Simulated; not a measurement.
# CdPS3 (C2/m): a band-gap study from LDA to G0W0 at the band limit

Aim: a best estimate of the quasiparticle gap of CdPS3 (C2/m), with each correction and its cost laid out.

Method: density functionals, hybrids, G0W0, plane waves, PAW.

**1. Set-up**

It takes space group C2/m (No. 12, monoclinic). The conventional cell has a = 6.254 Å, b = 10.831 Å, c = 7.085 Å, α = 90.00°, β = 106.54°, γ = 90.00°. Nearest to Cd lie 6 S at 2.74 Å. Nearest to P lie 3 S at 2.03 Å and 1 P at 2.24 Å. Nearest to S lie 1 P at 2.03 Å and 2 Cd at 2.74 Å. Nearest to S lie 1 P at 2.03 Å and 2 Cd at 2.74 Å. Farther neighbours and most contacts between anions are not listed.

The start is a structure from the Materials Project.

**2. Relaxing the structure**

Gaps follow bond lengths, so the structure is brought to rest first.

This step: DFT, LDA, plane waves, PAW; PAW set soft_1.

File input.yaml:

```yaml
crystal:
  lattice:
    - [3.1267805114, -5.4155216988, 0.0]
    - [3.1267805114, 5.4155216988, 0.0]
    - [-2.0175180638, 0.0, 6.7914666401]
  atoms:
    - { symbol: Cd, position: [0.33301268, 0.66698732, 0.0] }
    - { symbol: Cd, position: [0.66698732, 0.33301268, 0.0] }
    - { symbol: P, position: [0.05312174, 0.05312174, 0.1647807] }
    - { symbol: P, position: [0.94687826, 0.94687826, 0.8352193] }
    - { symbol: S, position: [0.39090417, 0.08003226, 0.24892263] }
    - { symbol: S, position: [0.91996774, 0.60909583, 0.75107737] }
    - { symbol: S, position: [0.23149895, 0.23149895, 0.75238779] }
    - { symbol: S, position: [0.76850105, 0.76850105, 0.24761221] }
    - { symbol: S, position: [0.60909583, 0.91996774, 0.75107737] }
    - { symbol: S, position: [0.08003226, 0.39090417, 0.24892263] }
kpoints:
  mp_grid: { grid: [4, 4, 4] }
hamiltonian:
  xc: lda
  pseudopotentials: { kind: paw, paw: { folder: soft_1 }, xc_functional: pbe }
scf:
  occupations: { method: fermi_dirac, width: 0.02 }
relax:
  f_tol: 0.01
  max_steps: 80
  cell: {}
```

On the command line:

```console
$ dft run input.yaml --threads 24 --pin off --max-ram 82944MiB --backend cuda --events-out ev --progress --plain --runs-dir out --devices 1 --max-vram 78GiB
```

Numbers of over 12 decimals in the logs are rounded to 6 here.

What it wrote:

```text
The last accepted step is kept in <dir> (removed where the run ends without a failure and the disk answers)
GPUs: using 1 of 1 available (devices: 1).
Engine: dft, aarch64-unknown-linux-gnu
Pseudopotentials: kind: paw
Pseudopotential: Cd, paw, valence charge 20, recommended cutoff 420 eV (normal), soft_1/Cd.paw
Pseudopotential: P, paw, valence charge 5, recommended cutoff 420 eV (normal), soft_1/P.paw
Pseudopotential: S, paw, valence charge 6, recommended cutoff 420 eV (normal), soft_1/S.paw
Functional definition: SPW92
  exchange = slater_x
  correlation = pw_c
[...]
Crystal: 10 atoms, lattice volume = 230.002 Å³
Basis set: ecut = 420 eV, 4511 PW (Γ)
Bands: 53, of which v1, the nominal top of the filled ones, is band 43 counted from 1 (42 counted from 0)
Symmetry: 4 space group operations
Space group: C2/m (ITA 12), of the structure as read, at distance tolerance 6.1e-5 Å
k-points: 24 of 64
Non-local potential: Cd, projectors of the file, l = 0: 3, l = 1: 2, l = 2: 2, l = 3: 1
Non-local potential: P, projectors of the file, l = 0: 2, l = 1: 2, l = 2: 1
Non-local potential: S, projectors of the file, l = 0: 2, l = 1: 2, l = 2: 1
PAW form: soft (Blöchl's): semilocal exchange-correlation on the pseudo side does not see the compensation charge
PAW frozen core: Cd, regenerated for the run's functional, and the local potential with it (the file was generated under x = pbe(κ = 0.804, μ = 0.219515), c = pbe(β = 0.066725))
PAW frozen core: P, regenerated for the run's functional, and the local potential with it (the file was generated under x = pbe(κ = 0.804, μ = 0.219515), c = pbe(β = 0.066725))
PAW frozen core: S, regenerated for the run's functional, and the local potential with it (the file was generated under x = pbe(κ = 0.804, μ = 0.219515), c = pbe(β = 0.066725))
PAW one-centre angular grid: Cd, 590 points (default); XC on 64 Gauss nodes
PAW one-centre angular grid: P, 110 points (default); XC on 64 Gauss nodes
PAW one-centre angular grid: S, 110 points (default); XC on 64 Gauss nodes
Initial density: superposition of atomic densities (chi_scale 0.1, normalization cell, long waves kept (reshape's long-wave potential 0.24 eV rms))
Initial wavefunctions: pseudopotential atomic-orbital guess
[...]
Functional: x = slater, c = lda
SCF iter   1: F=—  HF=-22911.083994 eV  |F-HF|=—  |Δ(HF+E_count)|=         —  Δρ=4.54e-2  dr2=6.99e0  ethr=3.10e-3  ⟨swp⟩=10.0  Hψ=6730  notcnv=0
preconditioner: auto → Resta (q_TF=auto, 2.316 Å⁻¹)  ε∞=4.5  [insulator: Δε(μ)=1.501 eV  Ē_g=10.977 eV  σ=0.020 eV  W_gap=1.00  n_scr=42 (ndim 8)  ℏωp=20.5 eV  f_vac=0.057  D(μ)=0.00/eV (n_scr^D=0)  ε∞_Penn≈4.5]
[...]
SCF 7 converged in 5 iterations: F = -22909.107890 eV  dr2 = 6.69e-9
[...]
SCF 8 converged in 5 iterations: F = -22909.107953 eV  dr2 = 2.82e-9
[...]
SCF 9 converged in 6 iterations: F = -22909.104114 eV  dr2 = 5.35e-11
[...]
SCF converged after 6 iterations
[...]
E_band       = -1031.496534
  E_kinetic    = 1663.803990
  E_local      = -10375.305428  (includes V_loc(G=0)·N_el)
  E_nonlocal   = 536.133252
  E_hartree    = 4677.564329
  E_xc         = -986.846069
  E_vxc        = -1014.965390  (∫ρ·V_xc dr)
  E_paw        = -12446.807322  (= ΣΔE_a)
  E_vpaw       = -1196.292000  (= ΣTr[D̂ρ^β])
  E_aug_tail   = 0.000545  (compensation charges beyond the density's cutoff)
  E_ewald      = -5980.334439
  E_core_change = 2.687028  (= ΣΔE_core)
  E_smearing   = -0.000000  (= −TS)
  E_closure    = -0.000000  (closes the sum)
  Σ components = -22909.104114   (vs F -22909.104114, Δ=0.00e0)
--- Forces (eV/Å), atoms counted from 1 ---
  atom   1  Cd     0.00000000     0.00208807     0.00000000
  atom   2  Cd     0.00000000    -0.00208807     0.00000000
  atom   3  P      0.00139946     0.00000000     0.00374943
  atom   4  P     -0.00139946     0.00000000    -0.00374943
  atom   5  S     -0.00172417    -0.00067614    -0.00039445
  atom   6  S      0.00172417    -0.00067614     0.00039445
  atom   7  S      0.00265098     0.00000000    -0.00021118
  atom   8  S     -0.00265098     0.00000000     0.00021118
  atom   9  S      0.00172417     0.00067614     0.00039445
  atom  10  S     -0.00172417     0.00067614    -0.00039445
  max |Σ_I F_I| component: 4.34e-19 eV/Å
--- Stress (GPa, compression-positive) ---
       -0.006295       0.000000      -0.004818
        0.000000      -0.010243       0.000000
       -0.004818       0.000000      -0.008409
  P = ⅓ Tr σ = -0.0083 GPa (-0.083 kbar)
--- Band table (eV; the first three rows and the last of 24) ---
  k-point 0: bands = [... 39 lower, 5.4905, 5.6025, 6.1205, 6.1805, 8.4394, 9.7653, 9.9478, 10.1791, ... 6 higher]
  k-point 1: bands = [... 39 lower, 5.4766, 5.4975, 6.1870, 6.2059, 8.7424, 9.7096, 10.1741, 10.1829, ... 6 higher]
  k-point 2: bands = [... 39 lower, 5.4255, 5.5255, 6.2473, 6.2497, 9.0719, 9.4506, 10.0915, 10.2936, ... 6 higher]
  k-point 23: bands = [... 39 lower, 5.1960, 5.7763, 6.1040, 6.2998, 9.5447, 9.6628, 10.0219, 10.1470, ... 6 higher]
--- Relaxed structure (8 steps of the walk, 8 accepted, 1 SCFs on fresh bases) ---
  F+E_penalty+E_count = -22909.10411420 eV   max|allowed force component| = 3.749e-3 eV/Å   (the final SCF, on the basis selected at the relaxed cell)
  cell:  # Å, volume = 207.3964 Å³
    - [3.056055, -5.294110, -0.0068003]
    - [3.056055, 5.294110, -0.0068003]
    - [-1.986654, 0, 6.413818]
  atoms:
    - { symbol: Cd, position: [0.332266, 0.667734, 0.0] }
    - { symbol: Cd, position: [0.667734, 0.332266, 0.0] }
    - { symbol: P, position: [0.056682, 0.056682, 0.173926] }
    - { symbol: P, position: [0.943318, 0.943318, 0.826074] }
    - { symbol: S, position: [0.403649, 0.085202, 0.262803] }
    - { symbol: S, position: [0.914798, 0.596351, 0.737197] }
    - { symbol: S, position: [0.234917, 0.234917, 0.740856] }
    - { symbol: S, position: [0.765083, 0.765083, 0.259144] }
    - { symbol: S, position: [0.596351, 0.914798, 0.737197] }
    - { symbol: S, position: [0.085202, 0.403649, 0.262803] }
```

It took 5.8 s on 1 × NVIDIA GB200 (shared by 2 runs) with 24 threads of Arm Neoverse V2, shared host; peak memory 1.1 GiB; 15 s of CPU time.

Relaxation path:

```
step  energy less that of the first step (eV)  largest force component (eV/Å)  pressure (GPa)  volume (Å³)
   1                                   0.0000                          0.2633           -2.51       230.00
   2                                  -0.0578                          0.2437            2.50       200.45
   3                                  -0.1814                          0.0327           -0.41       211.55
   4                                  -0.1895                          0.0313           -0.10       207.95
   5                                  -0.1901                          0.0120            0.01       207.33
   6                                  -0.1902                          0.0051            0.01       207.39
   7                                  -0.1902                          0.0119           -0.02       207.44
   8                                  -0.1903                          0.0037            0.00       207.40
   9                                  -0.1864                          0.0037           -0.01       207.40
```

The log counts 1 steps on a newly chosen plane-wave basis, not all of them marked here; energy and pressure can jump at such steps.

Forces are held to the 4 operations that the run works with; a distortion that breaks them can't arise in this run.

```
     cell as run  before   after  change
           a (Å)   6.253   6.113  -2.2 %
           b (Å)   6.253   6.113  -2.2 %
           c (Å)   7.085   6.714  -5.2 %
           α (°)   98.19   98.57  +0.4 %
           β (°)   98.19   98.57  +0.4 %
           γ (°)  120.00  120.01  +0.0 %
volume (Å³/atom)   23.00   20.74  -9.8 %
```

The atoms that moved most (Å, as changes of fractional coordinates times the final cell):

```
atom      dx      dy      dz  length
  S6  -0.027  -0.040  -0.089   0.101
  S9  -0.027   0.040  -0.089   0.101
  S5   0.027  -0.040   0.089   0.101
 S10   0.027   0.040   0.089   0.101
  S8  -0.044   0.000   0.074   0.086
  S7   0.044   0.000  -0.074   0.086
  P3   0.004   0.000   0.059   0.059
  P4  -0.004   0.000  -0.059   0.059
```

**3. LDA bands**

The cheap functional maps the bands first; the places of the edges decide which points the dearer methods must see.

File input.yaml:

```yaml
crystal:
  lattice:
    - [3.0560551965, -5.2941096503, -0.0068003025]
    - [3.0560551965, 5.2941096503, -0.0068003025]
    - [-1.9866538658, 0.0, 6.4138179339]
  atoms:
    - { symbol: Cd, position: [0.3322660722, 0.6677339278, 0.0] }
    - { symbol: Cd, position: [0.6677339278, 0.3322660722, 0.0] }
    - { symbol: P, position: [0.0566823479, 0.0566823479, 0.1739263278] }
    - { symbol: P, position: [0.9433176521, 0.9433176521, 0.8260736722] }
    - { symbol: S, position: [0.4036490254, 0.085201799, 0.2628025565] }
    - { symbol: S, position: [0.914798201, 0.5963509746, 0.7371974435] }
    - { symbol: S, position: [0.234917457, 0.234917457, 0.7408559568] }
    - { symbol: S, position: [0.765082543, 0.765082543, 0.2591440432] }
    - { symbol: S, position: [0.5963509746, 0.914798201, 0.7371974435] }
    - { symbol: S, position: [0.085201799, 0.4036490254, 0.2628025565] }
kpoints:
  mp_grid: { grid: [4, 4, 4] }
  band_path:
    path:
      - [[0.0, 0.0, 0.0], [-0.5, 0.5, 0.0], [-0.5, 0.5, 0.5], [0.0, 0.0, 0.5], [0.0, 0.0, 0.0]]
      - [[-0.5, 0.0, 0.5], [0.0, 0.0, 0.0], [-0.5, 0.0, 0.0]]
    npoints: 10
hamiltonian:
  xc: lda
  pseudopotentials: { kind: paw, paw: { folder: soft_1 }, xc_functional: pbe }
scf:
  occupations: { method: fermi_dirac, width: 0.02 }
  n_extra_bands: 7
output:
  eigenvalues: true
```

What it wrote:

```text
[...]
GPUs: using 1 of 1 available (devices: 1).
[...]
device memory: the entry about to start is reckoned to put 3.4 GiB on a device that reports 180.6 GiB free (of which the cap on the GPU budget leaves the run 78.0 GiB)
GPU FFT provider: cuFFT
GPU libraries: cuBLAS 13.8.1, cuFFT 12.4.0, cuSOLVER 12.3.2
GPU matrix products: emulated (plane waves: as basis.precision tells), large ones in fixed point in workspaces of 1.00 GiB
Crystal: 10 atoms, lattice volume = 207.396 Å³
Basis set: ecut = 420 eV, 4025 PW (Γ)
Bands: 50, of which v1, the nominal top of the filled ones, is band 43 counted from 1 (42 counted from 0)
Symmetry: 4 space group operations
[...]
k-points: 24 of 64
[...]
GPU buffer pool allocated for 91125 grid points (all kernels)
GPU transforms: local potential and band sums: pruned to the plane-wave sphere, on 45×45×45
[...]
SCF iter   1: F=—  HF=-22911.365339 eV  |F-HF|=—  |Δ(HF+E_count)|=         —  Δρ=4.81e-2  dr2=7.33e0  ethr=3.10e-3  ⟨swp⟩=11.8  Hψ=6649  notcnv=0
[...]
SCF iter   9: F=-22909.104114 eV  HF=-22909.104114 eV  |F-HF|=5.40e-9  |Δ(HF+E_count)|=   7.83e-8  Δρ=1.69e-6  dr2=8.56e-9  ethr=1.16e-10  ⟨swp⟩=12.3  Hψ=4450  notcnv=0
SCF 1 converged in 9 iterations: F = -22909.104114 eV  dr2 = 8.56e-9
[...]
NSCF: frozen V_eff on 62 k-points, pencils in batches of 32, up to order 220
SCF converged after 9 iterations
Free energy (F): -22909.104114 eV
[...]
Internal energy: -22909.104114 eV  (E = F + TS)
E sigma→0 (E₀):  -22909.104114 eV
Fermi energy:    7.551249 eV
[...]
--- Band table (eV; the first three rows and the last of 24) ---
  k-point 0: bands = [... 39 lower, 5.4905, 5.6025, 6.1205, 6.1805, 8.4394, 9.7653, 9.9478, 10.1791, ... 3 higher]
  k-point 1: bands = [... 39 lower, 5.4766, 5.4975, 6.1870, 6.2059, 8.7424, 9.7096, 10.1741, 10.1829, ... 3 higher]
  k-point 2: bands = [... 39 lower, 5.4255, 5.5255, 6.2473, 6.2497, 9.0719, 9.4507, 10.0915, 10.2936, ... 3 higher]
  k-point 23: bands = [... 39 lower, 5.1960, 5.7763, 6.1040, 6.2998, 9.5448, 9.6628, 10.0219, 10.1470, ... 3 higher]
```

The job ended after 3.2 s (1 × NVIDIA GB200 (shared by 2 runs) with 24 threads; peak memory 1 GiB).

In the SCF lines HF is the Harris–Foulkes energy and dr2 the Hartree energy of the density residual, in eV; the loop may stop once dr2 is under the threshold and the program's other checks hold. Hψ counts applications of the Hamiltonian.

Numbers from this step:

* filled bands: 43
* gap: 1.777 eV
* valence top at: Y
* conduction bottom at: Γ
* least direct gap: 2.259 eV

The gap is indirect, with the least direct gap 0.48 eV higher.

The electronic bands at the labelled points (eV, zero at the top of the highest nominally filled band):

```
     point  band 40  band 41  band 42  band 43  band 44  band 45  band 46  band 47
         Γ    -1.17    -1.06    -0.54    -0.48     1.78     3.10     3.28     3.52
   halfway    -1.25    -0.93    -0.56    -0.49     2.63     3.03     3.21     3.44
         Y    -1.14    -0.99    -0.29     0.00     2.34     2.88     3.16     3.25
   halfway    -1.14    -1.01    -0.51    -0.19     2.57     3.08     3.21     3.39
         M    -1.47    -0.89    -0.56    -0.36     2.88     3.00     3.36     3.48
   halfway    -1.12    -0.96    -0.89    -0.45     2.86     3.15     3.36     3.57
         A    -1.24    -1.14    -0.42    -0.41     2.41     2.79     3.43     3.63
   halfway    -1.19    -1.17    -0.48    -0.46     2.08     3.05     3.51     3.52
         Γ    -1.17    -1.06    -0.54    -0.48     1.78     3.10     3.28     3.52
jump to L2    -1.29    -1.00    -0.23    -0.16     2.46     2.79     3.20     3.25
   halfway    -1.14    -1.04    -0.89    -0.44     2.69     3.05     3.25     3.51
         Γ    -1.17    -1.06    -0.54    -0.48     1.78     3.10     3.28     3.52
   halfway    -1.20    -0.94    -0.89    -0.61     2.75     3.22     3.40     3.55
        V2    -1.13    -1.01    -0.73    -0.25     2.77     2.89     3.26     3.33
```

**4. LDA+SOC**

Spin-orbit coupling can split or shift the edges; a non-collinear run measures by how much.

This step: DFT, LDA with spin-orbit coupling, plane waves, PAW; PAW set soft_1.

input.yaml, the sections that differ from step 3:

```yaml
kpoints:
  mp_grid: { grid: [4, 4, 4] }
  band_path:
    path:
      - [0.0, 0.0, 0.0]
      - [-0.5, 0.5, 0.0]
      - [-0.5, 0.5, 0.5]
      - [0.0, 0.0, 0.5]
      - [-0.5, 0.0, 0.5]
      - [-0.5, 0.0, 0.0]
    npoints: 1
hamiltonian:
  xc: lda
  pseudopotentials: { kind: paw_fr, paw: { folder: soft_1 }, xc_functional: pbe }
scf:
  occupations: { method: fixed }
  n_extra_bands: 14
magnetization:
  noncollinear: true
  spin_orbit: true
# crystal, output: as in step 3
```

What it wrote:

```text
[...]
GPUs: using 1 of 1 available (devices: 1).
[...]
non-collinear run that drives no moment, with spin-orbit: no starting moment large enough to seed its density (crystal.atoms[].spin), no starting occupations that ask for one, no magnetisation constraint and no magnetic field, so the semilocal B_xc is pinned to zero
[...]
site 8: m = (+0.0000, +0.0000, +0.0000) μB, |m| = 0.0000 μB  (R = 0.84 Å)
  site 9: m = (+0.0000, +0.0000, +0.0000) μB, |m| = 0.0000 μB  (R = 0.84 Å)
Free energy (F): -22914.345649 eV
[...]
Internal energy: -22914.345649 eV  (E = F + TS)
E sigma→0 (E₀):  -22914.345649 eV
Fermi energy:    6.665005 eV
[...]
--- Band table (eV; the first three rows and the last of 24) ---
[...]
[key lines of the parts left out:]
SCF converged after 9 iterations
Magnetization: |M| = 0.0000 μB,  M = (+0.0000, +0.0000, +0.0000) μB
```

Wall time 4 s (1 × NVIDIA GB200 (shared by 2 runs) with 24 threads); peak memory 1.2 GiB; 11 s of CPU time.

This step gave:

```
gap                  : 1.776 eV
valence top at       : Y
conduction bottom at : Γ
least direct gap     : 2.253 eV
```

The gap is that of LDA.

**5. HSE06**

The screened hybrid is the usual rung above semilocal functionals: a quarter of exact exchange, cut off beyond a few ångström.

This step: DFT, HSE06, plane waves, PAW; PAW set soft_1.

Edit input.yaml of step 4 so:

```diff
@@ -17,3 +17,3 @@
 kpoints:
-  mp_grid: { grid: [4, 4, 4] }
+  mp_grid: { grid: [4, 4, 2] }
   band_path:
@@ -28,10 +28,7 @@
 hamiltonian:
-  xc: lda
-  pseudopotentials: { kind: paw_fr, paw: { folder: soft_1 }, xc_functional: pbe }
+  xc: hse06
+  pseudopotentials: { kind: paw, paw: { folder: soft_1 } }
 scf:
   occupations: { method: fixed }
-  n_extra_bands: 14
-magnetization:
-  noncollinear: true
-  spin_orbit: true
+  n_extra_bands: 7
 output:
```

What it wrote:

```text
[...]
GPUs: using 1 of 1 available (devices: 1).
[...]
davidson cushion auto → on  (no smearing: the cushion is to keep the highest requested band from converging to the state above it; pin scf.eigensolver.cushion to override)
[...]
Crystal: 10 atoms, lattice volume = 207.396 Å³
Basis set: ecut = 420 eV, 4025 PW (Γ)
Bands: 50, of which v1, the nominal top of the filled ones, is band 43 counted from 1 (42 counted from 0)
[...]
Fermi energy:    6.213845 eV
[...]
--- Band table (eV; the first three rows and the last of 14) ---
  k-point 0: bands = [... 39 lower, 5.0214, 5.1181, 5.6690, 5.7300, 9.3436, 10.6616, 10.7684, 10.9548, ... 3 higher]
  k-point 1: bands = [... 39 lower, 4.9472, 5.0206, 5.8061, 5.8091, 9.9112, 10.3023, 10.9321, 11.1625, ... 3 higher]
  k-point 2: bands = [... 39 lower, 4.9875, 5.2604, 5.3072, 5.6130, 10.2816, 10.6832, 10.8915, 11.0775, ... 3 higher]
  k-point 13: bands = [... 39 lower, 4.6791, 5.3081, 5.7126, 5.8345, 10.4465, 10.5082, 10.8205, 10.9590, ... 3 higher]
[key lines of the parts left out:]
Free energy (F): -23448.496892 eV
```

Run time: 7.9 s. Hardware: 1 × NVIDIA GB200 (shared by 2 runs) with 24 threads; peak memory 1.5 GiB.

This step gave:

```yaml
gap: 3.130 eV
valence_top_at: Y
conduction_bottom_at: Γ
least_direct_gap: 3.614 eV
```

The gap stands +1.35 eV against LDA.

[end of part 1 of 3]

[Paths, hosts, dates, memory and timing lines, banners, echoed tables and standing remarks are left out of the program output.]

[Logs are printed without paths, hosts, clocks, repeated set-up lines and the standing remarks that a program may print on its own settings, such as how far it seeks lower states.]

[Runs of the session that timed out or met a known fault of the program may be left out.]

[Cells called generated may have been cut or substituted from an entry of the Crystallography Open Database or the Materials Project.]

[Hosts, paths, dates, database ids (printed as entryN), source tags and the programs' standing remarks are cut or masked in the printed files.]
